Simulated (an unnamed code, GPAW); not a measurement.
# Accuracy in the optics of Sn2SO (model structure)

Aim: to see which settings the spectrum of Sn2SO (model structure) depends on. The structure is a model built here, which may or may not match a known phase. It was built so: 1 of the 2 S atoms of the cell replaced by O in the Cmcm structure of SnS. The cell is first relaxed with the unnamed code.

Main program and level: GPAW 26.7.0; DFT, PBE, plane-wave PAW (GPAW data sets), scalar-relativistic, RPA, optical limit.

## 1. Set-up

The structure is orthorhombic, space group Amm2 (No. 38). Conventional cell: a = 3.877 Å, b = 3.850 Å, c = 10.654 Å, α = 90.00°, β = 90.00°, γ = 90.00°. Sn has 1 O at 2.44 Å and 4 S at 2.75 Å nearest. Nearest to Sn lie 1 S at 2.44 Å. Nearest to S lie 5 Sn at 2.44 to 2.75 Å. O has 1 Sn at 2.44 Å nearest. 1 of the 2 S atoms of the cell replaced by O in the Cmcm structure of SnS. Farther neighbours and most contacts between anions are not listed.

## 2. Relaxation

Spectra hang on bond lengths, so the cell is first brought to its minimum.

This step: DFT, PBE, plane-wave PAW, default files, scalar-relativistic, relaxation (unnamed code).

input.yaml

```yaml
crystal:
  lattice:
    - [1.924825, -5.32714344, 0.0]
    - [1.924825, 5.32714344, 0.0]
    - [0.0, 0.0, 3.87656414]
  atoms:
    - { symbol: Sn, position: [0.12, 0.88, 0.75] }
    - { symbol: Sn, position: [0.88, 0.12, 0.25] }
    - { symbol: S, position: [0.651, 0.349, 0.25] }
    - { symbol: O, position: [0.349, 0.651, 0.75] }
kpoints:
  mp_grid: { grid: [6, 6, 6] }
scf:
  occupations: { method: fermi_dirac, width: 0.05 }
hamiltonian:
  xc: pbe
output:
  forces: true
  stress: true
relax:
  f_tol: 0.02
  max_steps: 50
  cell: {}
```

Started as:

```console
> dft run input.yaml --threads 1 --pin off --max-ram 4096MiB --backend cpu --events-out ev --progress --plain --runs-dir out
```

Numbers of over 12 decimals in the logs are rounded to 6 here.

Log:

```text
Engine: dft, aarch64-unknown-linux-gnu
Pseudopotentials: kind: paw
Pseudopotential: Sn, paw, valence charge 14, recommended cutoff 420 eV (normal), Sn.paw
Pseudopotential: S, paw, valence charge 6, recommended cutoff 420 eV (normal), S.paw
Pseudopotential: O, paw, valence charge 6, recommended cutoff 420 eV (normal), O.paw
Functional definition: PBE
  parameter kappa = 0.804
[...]
cell:  # Å, volume = 86.1262 Å³
    - [1.949419, -5.646324, -2.044575310644568e-17]
    - [1.949419, 5.646324, 2.044575310644568e-17]
    - [0, 1.487838166935879e-17, 3.912322]
  atoms:
    - { symbol: Sn, position: [0.143908, 0.856092, 0.750000] }
    - { symbol: Sn, position: [0.877547, 0.122453, 0.25] }
    - { symbol: S, position: [0.648450, 0.351550, 0.25] }
    - { symbol: O, position: [0.330094, 0.669906, 0.750000] }
[key lines of the parts left out:]
SCF converged after 6 iterations
Free energy (F): -13517.817385 eV
Fermi energy:    8.799027 eV
P = ⅓ Tr σ = 0.0170 GPa (0.170 kbar)
```

The job ended after 86 s (1 thread of Arm Neoverse V2, shared host; peak memory 0.38 GiB).

Relaxation path:

| step | energy less that of the first step (eV) | largest force component (eV/Å) | pressure (GPa) | volume (Å³) |
| --- | --- | --- | --- | --- |
| 1 | 0.0000 | 1.3004 | 1.49 | 79.50 |
| 2 | -0.3728 | 0.5572 | 1.08 | 83.18 |
| 3 | -0.0966 | 3.5878 | 3.34 | 86.35 |
| 4 | -0.4082 | 0.2047 | -1.14 | 86.69 |
| 5 | -0.4152 | 0.0528 | 0.06 | 85.60 |
| 6 | -0.4157 | 0.0058 | -0.02 | 85.54 |
| 7 | -0.4158 | 0.0031 | 0.00 | 85.51 |
| 8* | -0.4270 | 0.0058 | 0.17 | 85.51 |
| 9 | -0.4267 | 0.0043 | -0.01 | 86.01 |
| 10 | -0.4267 | 0.0029 | 0.01 | 86.13 |
| 11* | -0.4275 | 0.0032 | 0.02 | 86.13 |

Relaxation steps marked * repeat the geometry before them on a plane-wave basis chosen anew for their cell, so energy and pressure can jump there. Relaxation step 3 was tried and not accepted.

The run keeps the 4 symmetry operations that it works with, so distortions that break them were not tested.

| conventional cell, symmetrised | before | after | change |
| --- | --- | --- | --- |
| a (Å) | 3.877 | 3.912 | +0.9 % |
| b (Å) | 3.850 | 3.899 | +1.3 % |
| c (Å) | 10.654 | 11.293 | +6.0 % |
| volume (Å³/atom) | 19.87 | 21.53 | +8.3 % |

The atoms that moved most (Å, as changes of fractional coordinates times the final cell):

| atom | dx | dy | dz | length |
| --- | --- | --- | --- | --- |
| Sn1 | 0.000 | -0.270 | 0.000 | 0.270 |
| O4 | 0.000 | 0.213 | 0.000 | 0.213 |
| S3 | 0.000 | 0.029 | 0.000 | 0.029 |
| Sn2 | 0.000 | 0.028 | 0.000 | 0.028 |

The relaxed structure:

```xyz
4
Lattice="1.9494 -5.6463 0.0000 1.9494 5.6463 0.0000 0.0000 0.0000 3.9123" Properties=species:S:1:pos:R:3 pbc="T T T"
Sn    1.9494    4.0212    2.9342
Sn    1.9494   -4.2635    0.9781
S     1.9494   -1.6764    0.9781
O     1.9494    1.9187    2.9342
```

The relaxation ends with a largest force component of 0.0032 eV/Å and a pressure of 0.02 GPa.

## 3. Ground state

The self-consistent density comes first; it also tells whether there is a gap, which decides the occupations and the need for a Drude term.

This step: DFT, PBE, plane-wave PAW (GPAW data sets), scalar-relativistic, ground state (GPAW 26.7.0).

gs.py

```python
from ase import Atoms
from ase.dft.bandgap import bandgap
from gpaw import GPAW, PW, FermiDirac

atoms = Atoms(['Sn', 'Sn', 'S', 'O'],
              cell=[[1.94941907, -5.64632390, 0.00000000],
                    [1.94941907, 5.64632390, 0.00000000],
                    [0.00000000, 0.00000000, 3.91232150]],
              scaled_positions=[[0.14390811, 0.85609189, 0.75000000],
                                [0.87754745, 0.12245255, 0.25000000],
                                [0.64845033, 0.35154967, 0.25000000],
                                [0.33009411, 0.66990589, 0.75000000]],
              pbc=[True, True, True])
atoms.calc = GPAW(mode=PW(500), xc='PBE', kpts={'size': (6, 6, 6), 'gamma': True},
                  occupations=FermiDirac(0.05), maxiter=150, txt='gs.txt')
print('energy (eV)', atoms.get_potential_energy())
print('Fermi level (eV)', atoms.calc.get_fermi_level())
print('valence electrons', atoms.calc.get_number_of_electrons())
print('gap (eV)', bandgap(atoms.calc, output=None)[0])
print('direct gap (eV)', bandgap(atoms.calc, direct=True, output=None)[0])
atoms.calc.write('gs.gpw')
```

Started as:

```console
> OMP_NUM_THREADS=1 python gs.py
```

Log:

```text
__  _  _
 | _ |_)|_||  |
 |__||  | ||/\| - 26.7.0

Versions:
  Python: 3.12.14
  ASE:    3.29.0
  Numpy:  2.5.5
  Scipy:  1.18.1
  Libxc:  7.0.0

Input parameters:
  mode=PW(ecut=500.0),
  kpts=MonkhorstPack(size=(6, 6, 6), gamma=True),
  maxiter=150,
  occupations=Occupations(name='fermi-dirac', width=0.05, fixmagmom=False),
  xc=XC(name='PBE')

Diagonalizing LCAO Hamiltonian
Converting LCAO to pw mode

[...]
|         24 |        12.213 |     0.000 |
|         25 |        12.571 |     0.000 |

Gap: 0.144 eV
Transition (v -> c):
  (s=0, k=48, n=19, [0.50, 0.00, 0.00]) -> (s=0, k=63, n=20, [0.50, 0.33, 0.50])
Direct/indirect transitions are different
Direct gap: 0.636 eV
Transition at: (s=0, k=3, n=19, [0.00, 0.00, 0.50])

--- standard output ---
energy (eV) -19.353341
Fermi level (eV) 6.200910
valence electrons 40.0
gap (eV) 0.143932
direct gap (eV) 0.636154
[key lines of the parts left out:]
Converged in 10 steps
Free energy:     -19.354390
dipole moment: (0.000005, -4.119060, -1.319198)  # |e|*Ang
```

Numbers from this step:

* energy: -19.35 eV
* Fermi energy: 6.201 eV
* electrons: 40

The gap, 0.14 eV, is so small that the occupations stay smeared, and the carriers that the smearing makes get a Drude term.

## 4. Bands for the response

The response needs many more empty bands than the density does.

This step: DFT, PBE, plane-wave PAW (GPAW data sets), scalar-relativistic, bands at fixed density (GPAW 26.7.0).

nscf.py

```python
from ase.dft.bandgap import bandgap
from gpaw import GPAW, FermiDirac

calc = GPAW('gs.gpw').fixed_density(kpts={'size': (10, 10, 8), 'gamma': True}, nbands=67, convergence={'bands': 61},
                                    occupations=FermiDirac(0.05), txt='nscf.txt')
print('gap (eV)', bandgap(calc, output=None)[0])
print('direct gap (eV)', bandgap(calc, direct=True, output=None)[0])
print('top band over the Fermi level (eV)', min(calc.get_eigenvalues(kpt=k)[60] for k in range(len(calc.get_ibz_k_points()))) - calc.get_fermi_level())
calc.write('full.gpw', mode='all')
```

Started as:

```console
> OMP_NUM_THREADS=1 python nscf.py
```

Log:

```text
Diagonalizing LCAO Hamiltonian
Converting LCAO to pw mode
convergence criteria:
- Maximum integral of absolute [eigenst]ate change: 4e-08 eV^2 / valence electron
maximum number of iterations: 150

SCF iterations
|iter     |      energy | eigst |  dens |
|iter:   1||             | +3.49 |       |
|iter:   2||             | +2.25 |       |
|iter:   3||             | +1.14 |       |
[...]
|iter:  14||             | -6.71 |       |
|iter:  15||             | -7.13 |       |
|iter:  16||             | -7.41c|       |
SCF steps: 16
  __  _  _
 | _ |_)|_||  |
 |__||  | ||/\| - 26.7.0

Versions:
  Python: 3.12.14
  ASE:    3.29.0
  Numpy:  2.5.5
  Scipy:  1.18.1
  Libxc:  7.0.0

Input parameters:
  mode=PW(ecut=500.0),
  convergence={'bands': 61},
  gpts=array([32, 32, 21]),
  kpts=MonkhorstPack(size=(10, 10, 8), gamma=True),
  maxiter=150,
  nbands=67,
  occupations=Occupations(name='fermi-dirac', width=0.05, fixmagmom=False),
  parallel={},
  xc=XC(name='PBE')

--- standard output ---
gap (eV) 0.055760
direct gap (eV) 0.540445
top band over the Fermi level (eV) 27.229484
```

## 5. Dielectric function, RPA

Local fields let the induced charge screen the field inside the cell, which as a rule lowers ε, most along directions where the density is uneven.

This step: DFT, PBE, plane-wave PAW (GPAW data sets), scalar-relativistic, RPA, optical limit (GPAW 26.7.0).

df.py

```python
from gpaw.response.df import DielectricFunction

df = DielectricFunction('full.gpw', frequencies={'type': 'nonlinear', 'domega0': 0.03, 'omega2': 8},
                        ecut=30,
                        eta=0.05,
                        nbands=61,
                        rate=0.1,
                        txt='df.txt')
for direction in ['x', 'y', 'z']:
    df.get_dielectric_function(xc='RPA', direction=direction, filename=f'df_{direction}.csv')
```

Started as:

```console
> OMP_NUM_THREADS=1 python df.py
```

Log:

```text
Using integrator: PointIntegrator
NonLinearFrequencyDescriptor(from 0.000 to 53.065 eV, 473 points)
Nonperiodic BCs:  [False False False]
Using integrator: PointIntegrator
NonLinearFrequencyDescriptor(from 0.000 to 53.065 eV, 473 points)
Nonperiodic BCs:  [False False False]
Using integrator: PointIntegrator

Calculating chi0 body with:
    Ground state adapter containing:
    Number of spins: 1
    Number of kpoints: 800
    Number of irreducible kpoints: 227
    Number of completely occupied states: 19
    Number of partially occupied states: 21

[...]
Integral kind: spectral function wings

Calculating drude chi0 with:
    Number of frequency points:473
    Plasma frequency decay rate: 0.1 eV

    Ground state adapter containing:
    Number of spins: 1
    Number of kpoints: 800
    Number of irreducible kpoints: 227
    Number of completely occupied states: 19
    Number of partially occupied states: 21

Symmetries of q_c:
    Direct symmetries (Uq -> q): 2
    Indirect symmetries (TUq -> q): 2
In total 4 allowed symmetries.

227 groups of equivalent kpoints. 71.625% reduction.

Integral kind: intraband
Plasma frequency:
[[1.06+0.j 0.  +0.j 0.  -0.j]
 [0.  +0.j 0.57-0.j 0.  +0.j]
 [0.  -0.j 0.  +0.j 0.14+0.j]]
```

Numbers from this step:

```
centre of weight of the strongest loss peak in the window : 16.10 eV
```

The Im ε has structure finer than the step of the table below, so its rows give means over 0.5 eV, whole bins alone (the curve runs from 0.305 to 19.9 eV). Peaks (eV: height): E ∥ x 0.56: 35.2, 1.66: 19.8, 2.74: 21.9, 3.55: 16.3; E ∥ y 0.65: 13.7, 1.66: 11.1, 2.66: 11.7, 2.94: 14.0, 3.38: 16.2, 3.72: 14.0, 4.07: 11.5; E ∥ z 0.81: 37.0, 1.18: 21.6, 1.45: 20.0, 2.47: 31.3, 3.51: 12.9.

Sum at mesh points, not converged in k. Im ε against photon energy; means over each step:

| photon energy (eV) | E ∥ x | E ∥ y | E ∥ z |
| --- | --- | --- | --- |
| 1.0 | 6.11 | 5.80 | 21.4 |
| 1.5 | 13.7 | 7.58 | 14.1 |
| 2.0 | 12.4 | 5.98 | 14.2 |
| 2.5 | 20.6 | 9.35 | 25.8 |
| 3.0 | 13.0 | 11.7 | 13.4 |
| 3.5 | 15.3 | 13.5 | 11.4 |
| 4.0 | 9.26 | 10.1 | 8.83 |
| 4.5 | 8.61 | 8.96 | 6.22 |
| 5.0 | 8.49 | 7.96 | 7.70 |
| 5.5 | 6.00 | 6.43 | 5.92 |
| 6.0 | 4.05 | 4.53 | 4.37 |
| 6.5 | 3.10 | 3.56 | 3.69 |
| 7.0 | 1.97 | 2.73 | 2.71 |
| 7.5 | 2.94 | 2.57 | 2.77 |
| 8.0 | 2.85 | 2.72 | 2.86 |
| 8.5 | 2.19 | 2.21 | 1.98 |
| 9.0 | 2.26 | 1.95 | 2.07 |
| 9.5 | 1.89 | 1.86 | 1.68 |
| 10.0 | 2.03 | 1.80 | 1.82 |
| 10.5 | 1.80 | 2.00 | 1.42 |
| 11.0 | 1.48 | 1.86 | 1.28 |
| 11.5 | 1.41 | 1.66 | 1.33 |
| 12.0 | 1.30 | 1.59 | 1.17 |
| 12.5 | 1.04 | 1.18 | 1.01 |
| 13.0 | 0.746 | 1.04 | 0.964 |
| 13.5 | 0.750 | 0.984 | 0.782 |
| 14.0 | 0.574 | 0.939 | 0.620 |
| 14.5 | 0.519 | 0.854 | 0.526 |
| 15.0 | 0.452 | 0.713 | 0.463 |
| 15.5 | 0.450 | 0.597 | 0.393 |
| 16.0 | 0.402 | 0.583 | 0.373 |
| 16.5 | 0.403 | 0.517 | 0.384 |
| 17.0 | 0.319 | 0.477 | 0.312 |
| 17.5 | 0.332 | 0.430 | 0.326 |
| 18.0 | 0.320 | 0.436 | 0.314 |
| 18.5 | 0.294 | 0.437 | 0.303 |
| 19.0 | 0.243 | 0.429 | 0.267 |
| 19.5 | 0.236 | 0.430 | 0.266 |

## 6. Local-field cutoff, 130 eV

Local fields come from the short-wavelength part of the response; the cutoff sets how many plane waves describe it.

df.py

```python
from gpaw.response.df import DielectricFunction

df = DielectricFunction('full.gpw', frequencies={'type': 'nonlinear', 'domega0': 0.03, 'omega2': 8},
                        ecut=130,
                        eta=0.05,
                        nbands=61,
                        rate=0.1,
                        txt='df.txt')
for direction in ['z']:
    df.get_dielectric_function(xc='RPA', direction=direction, filename=f'df_{direction}.csv')
```

Started as:

```console
> OMP_NUM_THREADS=1 python df.py
```

Log:

```text
Using integrator: PointIntegrator
NonLinearFrequencyDescriptor(from 0.000 to 53.065 eV, 473 points)
Nonperiodic BCs:  [False False False]
Using integrator: PointIntegrator
NonLinearFrequencyDescriptor(from 0.000 to 53.065 eV, 473 points)
Nonperiodic BCs:  [False False False]
Using integrator: PointIntegrator

Calculating chi0 body with:
    Ground state adapter containing:
    Number of spins: 1
    Number of kpoints: 800
    Number of irreducible kpoints: 227
    Number of completely occupied states: 19
    Number of partially occupied states: 21

[...]
Integral kind: spectral function wings

Calculating drude chi0 with:
    Number of frequency points:473
    Plasma frequency decay rate: 0.1 eV

    Ground state adapter containing:
    Number of spins: 1
    Number of kpoints: 800
    Number of irreducible kpoints: 227
    Number of completely occupied states: 19
    Number of partially occupied states: 21

Symmetries of q_c:
    Direct symmetries (Uq -> q): 2
    Indirect symmetries (TUq -> q): 2
In total 4 allowed symmetries.

227 groups of equivalent kpoints. 71.625% reduction.

Integral kind: intraband
Plasma frequency:
[[1.06+0.j 0.  +0.j 0.  -0.j]
 [0.  +0.j 0.57-0.j 0.  +0.j]
 [0.  -0.j 0.  +0.j 0.14+0.j]]
```

Numbers from this step:

* centre of weight of the main loss peak, E along z: 15.97 eV

The Im ε has structure finer than the step of the table below, so its rows give means over 1 eV, whole bins alone (the curve runs from 0.305 to 19.9 eV). Peaks (eV: height): base run 0.8: 37.0, 1.2: 21.6, 1.5: 20.0, 2.5: 31.3, 3.5: 12.9; local-field cutoff, 130 eV 0.8: 36.2, 1.2: 20.7, 1.5: 19.0, 2.5: 29.7, 3.5: 12.8.

The runs together. Table of Im ε by photon energy; means over each step:

| photon energy (eV) | base run | local-field cutoff, 130 eV |
| --- | --- | --- |
| 1 | 17.2 | 16.7 |
| 2 | 16.6 | 15.5 |
| 3 | 16.0 | 15.8 |
| 4 | 8.94 | 9.24 |
| 5 | 7.03 | 7.14 |
| 6 | 4.43 | 4.58 |
| 7 | 2.95 | 2.99 |
| 8 | 2.70 | 2.66 |
| 9 | 1.94 | 1.91 |
| 10 | 1.70 | 1.68 |
| 11 | 1.28 | 1.27 |
| 12 | 1.20 | 1.21 |
| 13 | 0.950 | 0.961 |
| 14 | 0.612 | 0.625 |
| 15 | 0.463 | 0.469 |
| 16 | 0.384 | 0.385 |
| 17 | 0.321 | 0.320 |
| 18 | 0.325 | 0.322 |
| 19 | 0.270 | 0.268 |

(Part 1 of 2 ends here.)

[Machine, clock and banner lines and Python warnings are left out of the logs.]

[Logs are printed without paths, hosts, clocks, repeated set-up lines and the standing remarks that a program may print on its own settings, such as how far it seeks lower states.]

[Hosts, paths, dates, database ids (printed as entryN), source tags and the programs' standing remarks are cut or masked in the printed files.]
